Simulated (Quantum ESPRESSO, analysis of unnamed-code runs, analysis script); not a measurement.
# AlN (P6_3mc):V_N, transition levels from a 72-atom cell (Quantum ESPRESSO)

At which Fermi levels does V_N in AlN (P6_3mc) change its charge? Model: a cell of 72 host atoms with 1 N taken out.

Main program and level: Quantum ESPRESSO 7.5; Quantum ESPRESSO plane-wave DFT, PBEsol, GBRV 1.5 PBEsol potentials.

## 1. Starting point

The cell holds 71 atoms: 36 Al and 35 N. Cell: a = 9.345 Å, b = 9.345 Å, c = 9.978 Å, α = 90.0°, β = 90.0°, γ = 120.0°. It derives from AlN (space group P6_3mc). Nearest the centre at fractional (0.556, 0.444, 0.440): Al57 at 1.89 Å, Al26 at 1.89 Å, Al34 at 1.89 Å, Al33 at 1.90 Å, N63 at 3.08 Å, N59 at 3.08 Å, N28 at 3.08 Å, N32 at 3.08 Å.

Coordinates:

```xyz
71
Lattice="9.3450 0.0000 0.0000 -4.6725 8.0930 0.0000 0.0000 0.0000 9.9778" Properties=species:S:1:pos:R:3 pbc="T T T"
Al    1.5575    0.8992    2.4901
Al    0.0000    1.7984    4.9845
N     1.5575    0.8992    4.3946
N     0.0000    1.7984    1.9002
Al    1.5575    0.8992    7.4790
Al    0.0000    1.7984    9.9734
N     1.5575    0.8992    9.3835
N     0.0000    1.7984    6.8891
Al    0.0000    3.5969    2.4901
Al   -1.5575    4.4961    4.9845
N     0.0000    3.5969    4.3946
N    -1.5575    4.4961    1.9002
Al    0.0000    3.5969    7.4790
Al   -1.5575    4.4961    9.9734
N     0.0000    3.5969    9.3835
N    -1.5575    4.4961    6.8891
Al   -1.5575    6.2945    2.4901
Al   -3.1150    7.1938    4.9845
N    -1.5575    6.2945    4.3946
N    -3.1150    7.1938    1.9002
Al   -1.5575    6.2945    7.4790
Al   -3.1150    7.1938    9.9734
N    -1.5575    6.2945    9.3835
N    -3.1150    7.1938    6.8891
Al    4.6725    0.8992    2.4901
Al    3.1150    1.7984    4.9845
N     4.6725    0.8992    4.3946
N     3.1150    1.7984    1.9002
Al    4.6725    0.8992    7.4790
Al    3.1150    1.7984    9.9734
N     4.6725    0.8992    9.3835
N     3.1150    1.7984    6.8891
Al    3.1150    3.5969    2.4901
Al    1.5575    4.4961    4.9845
N     1.5575    4.4961    1.9002
Al    3.1150    3.5969    7.4790
Al    1.5575    4.4961    9.9734
N     3.1150    3.5969    9.3835
N     1.5575    4.4961    6.8891
Al    1.5575    6.2945    2.4901
Al    0.0000    7.1938    4.9845
N     1.5575    6.2945    4.3946
N     0.0000    7.1938    1.9002
Al    1.5575    6.2945    7.4790
Al    0.0000    7.1938    9.9734
N     1.5575    6.2945    9.3835
N     0.0000    7.1938    6.8891
Al    7.7875    0.8992    2.4901
Al    6.2300    1.7984    4.9845
N     7.7875    0.8992    4.3946
N     6.2300    1.7984    1.9002
Al    7.7875    0.8992    7.4790
Al    6.2300    1.7984    9.9734
N     7.7875    0.8992    9.3835
N     6.2300    1.7984    6.8891
Al    6.2300    3.5969    2.4901
Al    4.6725    4.4961    4.9845
N     6.2300    3.5969    4.3946
N     4.6725    4.4961    1.9002
Al    6.2300    3.5969    7.4790
Al    4.6725    4.4961    9.9734
N     6.2300    3.5969    9.3835
N     4.6725    4.4961    6.8891
Al    4.6725    6.2945    2.4901
Al    3.1150    7.1938    4.9845
N     4.6725    6.2945    4.3946
N     3.1150    7.1938    1.9002
Al    4.6725    6.2945    7.4790
Al    3.1150    7.1938    9.9734
N     4.6725    6.2945    9.3835
N     3.1150    7.1938    6.8891
```

Screening for the image-charge correction: ε∞ = (4.51, 4.51, 4.73) along x, y and z, ε0 = (8.19, 8.19, 9.69) along x, y and z, from a response run on this crystal (DFPT, PBEsol, ph.x of Quantum ESPRESSO) at that run's own cell.

The cell's shortest repeat is 9.3 Å.

## 2. Quantum ESPRESSO: the charge states

Each charge needs its own total energy at its own relaxed structure. These runs start from structures relaxed at a lower cutoff in the same cell. A uniform background keeps charged cells neutral.

Method: Quantum ESPRESSO plane-wave DFT, PBEsol, GBRV 1.5 PBEsol potentials. One state in full; the table below says how the others differ.

Input file pw.in:

```
&CONTROL
  calculation = 'relax'
  prefix = 'pwscf'
  outdir = './tmp'
  pseudo_dir = './pseudo'
  tprnfor = .true.
  disk_io = 'low'
  nstep = 70
  forc_conv_thr = 0.00097
  etot_conv_thr = 0.0001
/
&SYSTEM
  ibrav = 0
  nat = 71
  ntyp = 2
  ecutwfc = 40
  ecutrho = 324
  nbnd = 145
  occupations = 'fixed'
  tot_charge = 1
  nosym = .true.
/
&ELECTRONS
  conv_thr = 7d-08
  electron_maxstep = 100
  mixing_beta = 0.5
/
&IONS
  ion_dynamics = 'bfgs'
/
ATOMIC_SPECIES
Al    26.9815 al_pbesol_v1.uspp.F.UPF
N     14.0070 n_pbesol_v1.2.uspp.F.UPF
CELL_PARAMETERS angstrom
   9.3449669907   -0.0000000009    0.0000000000
  -4.6724836458    8.0929788935    0.0000000000
   0.0000000000    0.0000000000    9.9778323650
ATOMIC_POSITIONS crystal
Al     0.2203585628    0.1103036766    0.2493856627
Al     0.1095314289    0.2207276836    0.5004085335
[... 23 atom lines left out ...]
Al     0.4409948493    0.2160680810    0.5004095935
[... 1 atom line left out ...]
N      0.4442505852    0.2220964536    0.1927954112
[... 3 atom lines left out ...]
N      0.4448123066    0.2229523556    0.6890720124
Al     0.5552073726    0.4444483306    0.2432673837
Al     0.4415689200    0.5573409697    0.5007592036
N      0.4443070586    0.5553066177    0.1923209287
Al     0.5552408074    0.4439727246    0.7510858611
[... 2 atom lines left out ...]
N      0.4448059889    0.5542445398    0.6895481565
[... 2 atom lines left out ...]
N      0.5559072398    0.7767797559    0.4399501939
[... 14 atom lines left out ...]
Al     0.7828997401    0.5579754872    0.5004925047
[... 1 atom line left out ...]
N      0.7776079605    0.5553702233    0.1929167832
[... 3 atom lines left out ...]
N      0.7762597086    0.5543871613    0.6892443396
[... 7 atom lines left out ...]
N      0.7776500346    0.8882350065    0.6905826809
K_POINTS crystal
1
0.25 0.25 0.25 1.0
```

Input file pp_potential.in:

```
&INPUTPP
  prefix = 'pwscf'
  outdir = './tmp'
  filplot = 'potential.dat'
  plot_num = 11
/
&PLOT
  nfile = 1
  filepp(1) = 'potential.dat'
  iflag = 3
  output_format = 6
  fileout = 'potential.cube'
/
```

Started as:

```bash
$ OMP_NUM_THREADS=1 mpirun -n 4 pw.x -in pw.in > pw.out
$ OMP_NUM_THREADS=1 mpirun -n 4 pp.x -in pp_potential.in > pp_potential.out
```

Log:

```text
[shortened: banners, details of potentials and solvers, and blank lines are left out]
     bravais-lattice index     =            0
     lattice parameter (alat)  =      17.6594  a.u.
     unit-cell volume          =    5092.3587 (a.u.)^3
     number of atoms/cell      =           71
     number of atomic types    =            2
     number of electrons       =       282.00
     number of Kohn-Sham states=          145
     kinetic-energy cutoff     =      40.0000  Ry
     charge density cutoff     =     324.0000  Ry
     scf convergence threshold =      7.0E-08
     mixing beta               =       0.5000
     number of iterations used =            8  plain     mixing
     energy convergence thresh.=      1.0E-04
     force convergence thresh. =      9.7E-04
     Exchange-correlation= SLA  PW   PSX  PSC
                           (   1   4  10   8   0   0   0)
     nstep                     =           70
     crystal axes: (cart. coord. in units of alat)
               a(1) = (   1.000000  -0.000000   0.000000 )
               a(2) = (  -0.500000   0.866025   0.000000 )
               a(3) = (   0.000000   0.000000   1.067723 )
     PseudoPot. # 1 for Al read from file:
     al_pbesol_v1.uspp.F.UPF
     Pseudo is Ultrasoft + core correction, Zval =  3.0
[...]
PseudoPot. # 2 for N  read from file:
     n_pbesol_v1.2.uspp.F.UPF
     Pseudo is Ultrasoft + core correction, Zval =  5.0
     atomic species   valence    mass     pseudopotential
     Al                3.00    26.98150     Al( 1.00)
     N                 5.00    14.00700     N ( 1.00)
     No symmetry found
     site n.     atom                  positions (alat units)
[...]
convergence has been achieved in  15 iterations
     Forces acting on atoms (cartesian axes, Ry/au):
     atom    1 type  1   force =     0.00072488    0.00020866   -0.00003973
[...]
Total force =     0.004881     Total SCF correction =     0.000287
[...]
number of scf cycles    =   1
     number of bfgs steps    =   0
     energy             new  =    -951.2743028338 Ry
     new trust radius        =       0.0012353974 bohr
[...]
ATOMIC_POSITIONS (crystal)
Al               0.2204064322        0.1103173201        0.2493835555
[...]
Self-consistent Calculation
     iteration #  1     ecut=    40.00 Ry     beta= 0.50
     total energy              =    -951.27432243 Ry
     estimated scf accuracy    <       0.00000379 Ry
     iteration #  2     ecut=    40.00 Ry     beta= 0.50
     total energy              =    -951.27432308 Ry
     estimated scf accuracy    <       0.00000043 Ry
     iteration #  3     ecut=    40.00 Ry     beta= 0.50
[...]
k = 0.2500 0.4330 0.2341 ( 21770 PWs)   bands (ev):
    -7.9405  -7.6284  -7.6156  -7.4838  -7.2022  -7.1951  -6.8116  -6.7856
[...]
highest occupied, lowest unoccupied level (ev):     7.2367   10.6367
!    total energy              =    -951.27432315 Ry
     estimated scf accuracy    <       0.00000006 Ry
[...]
convergence has been achieved in   3 iterations
     Forces acting on atoms (cartesian axes, Ry/au):
     atom    1 type  1   force =     0.00054360    0.00009517    0.00011079
[...]
Total force =     0.003590     Total SCF correction =     0.000549
[...]
bfgs converged in   2 scf cycles and   1 bfgs steps
[...]
End of BFGS Geometry Optimization
     Final energy             =    -951.2743231524 Ry
[...]
ATOMIC_POSITIONS (crystal)
Al               0.2204064322        0.1103173201        0.2493835555
[...]
JOB DONE.
```

It took 78 s on 4 MPI ranks of Arm Neoverse V2, shared host; peak memory 1.4 GiB; 5.2 min of CPU time.

The runs, on 4 MPI ranks of Arm Neoverse V2, shared host:

| charge | moment held (μB) | k-points | occupations | outcome | force calls | largest force component (eV/Å) | time |
| --- | --- | --- | --- | --- | --- | --- | --- |
| +1 | no spin | one point at (¼, ¼, ¼) | fixed | converged | 2 | 0.024 | 78 s |
| +3 | no spin | one point at (¼, ¼, ¼) | fixed | converged | 3 | 0.022 | 1.7 min |
| +2 | 1 | one point at (¼, ¼, ¼) | fixed | converged | 5 | 0.021 | 5.3 min |

## 3. Corrections and levels

A charged cell interacts with its periodic copies and the background. The energy of a point charge, screened by the host's static dielectric constant, removes the leading part. The potential at far atoms (Gaussian weight of 0.7 Å), less the host's and less the model's, gives a shift, which enters times the charge.

The host is the defect-free supercell at the same k-points; band edges come from the unit cell, dense mesh. Chemical potentials: Al (fcc) and N (N2 molecule), in the same program.

Quantum ESPRESSO, by state, in eV:

| charge | moment (μB) | energy over the host, electrons at the valence top | point-charge term | shift at far sites | its spread | correction |
| --- | --- | --- | --- | --- | --- | --- |
| +1 | 0 | 276.125 | 0.261 | -0.131 | 0.022 | 0.130 |
| +3 | 0 | 274.569 | 2.348 | -0.300 | 0.126 | 1.447 |
| +2 | 1 | 275.474 | 1.044 | -0.207 | 0.064 | 0.629 |

Potentials at atomic sites for charge +1, some of the atoms:

| atom | distance from the model charge, at the starting site (Å) | potential less the host's (eV) | point-charge model (eV) |
| --- | --- | --- | --- |
| Al34 | 1.932 | -0.158 | -0.340 |
| N28 | 3.057 | -0.222 | -0.073 |
| Al36 | 3.100 | -0.128 | -0.085 |
| N11 | 3.110 | -0.201 | -0.052 |
| Al2 | 3.659 | -0.087 | 0.007 |
| Al1 | 3.662 | -0.083 | 0.010 |
| N4 | 4.380 | -0.059 | 0.064 |
| Al60 | 4.391 | -0.049 | 0.065 |
| Al37 | 4.753 | -0.082 | 0.062 |
| N47 | 5.366 | -0.046 | 0.086 |
| N20 | 5.371 | -0.055 | 0.086 |
| Al6 | 5.685 | 0.014 | 0.112 |
| N31 | 5.877 | -0.030 | 0.104 |
| Al21 | 6.215 | 0.007 | 0.110 |
| N23 | 7.347 | 0.004 | 0.130 |

Levels between the charges obtained, the lowest state of each, in eV from the valence top:

| level | corrected | uncorrected |
| --- | --- | --- |
| (+3/+2) | 0.087 | 0.905 |
| (+2/+1) | 0.152 | 0.651 |

Limit set by the element alone; other compounds of these elements are not counted. Chemical potentials from the elements' reference states: Al 0.00 eV, N -2.98 eV. Formation energy by charge state (Al-rich; gap 4.08 eV):

| charge | at valence top (eV) | at conduction bottom (eV) | correction included (eV) |
| --- | --- | --- | --- |
| +3 | -0.27 | 11.96 | 1.45 |
| +2 | -0.18 | 7.97 | 0.63 |
| +1 | -0.03 | 4.05 | 0.13 |

(Fermi level (eV), lowest formation energy (eV)): (0.00, -0.27), (0.37, 0.34), (0.74, 0.71), (1.11, 1.08), (1.48, 1.45), (1.85, 1.82), (2.22, 2.19), (2.59, 2.56), (2.96, 2.93), (3.33, 3.31), (3.71, 3.68), (4.08, 4.05)

Limit set by the element alone; other compounds of these elements are not counted. Chemical potentials from the elements' reference states: N 0.00 eV, Al -2.98 eV. Formation energies (N-rich), with the Fermi level at the valence top and at the conduction bottom (gap 4.08 eV):

| charge | at valence top (eV) | at conduction bottom (eV) | correction included (eV) |
| --- | --- | --- | --- |
| +3 | 2.71 | 14.94 | 1.45 |
| +2 | 2.80 | 10.95 | 0.63 |
| +1 | 2.95 | 7.03 | 0.13 |

```tsv
Fermi level (eV)	lowest formation energy (eV)
0.00	2.71
0.37	3.32
0.74	3.69
1.11	4.06
1.48	4.43
1.85	4.80
2.22	5.18
2.59	5.55
2.96	5.92
3.33	6.29
3.71	6.66
4.08	7.03
```

## 4. What came out

```
gap of the host                                                                                            : 4.08 eV
formation energy at charge plus 3, Fermi level at the valence top, the exchanged atoms from their elements : 2.71 eV
formation energy at charge plus 2, Fermi level at the valence top, the exchanged atoms from their elements : 2.80 eV
formation energy at charge plus 1, Fermi level at the valence top, the exchanged atoms from their elements : 2.95 eV
```

In words: With Quantum ESPRESSO, V_N has (+3/+2) at 0.09 and (+2/+1) at 0.15 eV from the valence top, in doubt (see the remarks), in a gap of 4.08 eV (charges +1 to +3 were run). The largest correction, 1.447 eV at charge +3, is 2.348 eV from the point charge and -0.901 eV from the shift. (+3/+2) lies within 0.15 eV of a band edge, inside the error of the method. At this k-point the host supercell misses the unit cell's energy on a dense mesh by 0.016 eV an atom, so the levels may move on a mesh. The largest move off an ideal site is 0.1 Å at charge +1 and 0.6 Å at +3; each charge was relaxed from one start, so a lower structure may have been missed. At charge +1, the lowest that was run, an empty one-electron level stands about 3.7 eV above the valence top, so further levels may lie in the gap at charges that weren't run. The potential shift scatters over the far sites; times the charge that is up to 0.38 eV, a measure of how far the corrections hold. Under Al-rich conditions the lowest formation energy of the charges run is negative for Fermi levels from 0.00 to 0.09 eV. The elemental reference is the N2 molecule, taken at 0 K, with no correction of the binding and no zero-point energy. Limits: one k-point off the zone centre stands for the whole zone; PBEsol makes the gap too small and tends to spread out bound carriers.

[Logs are printed without paths, hosts, clocks, repeated set-up lines and the standing remarks that a program may print on its own settings, such as how far it seeks lower states.]

[Hosts, paths, dates, database ids (printed as entryN), source tags and the programs' standing remarks are cut or masked in the printed files.]

[Where a table of states has a column of steps, it counts the stored structures, which are thinned; the runs took as many ionic steps or more.]

[For some hosts the program warned that the k-mesh of the response run may be too coarse for force constants and the static dielectric constant; such warnings are not shown here.]
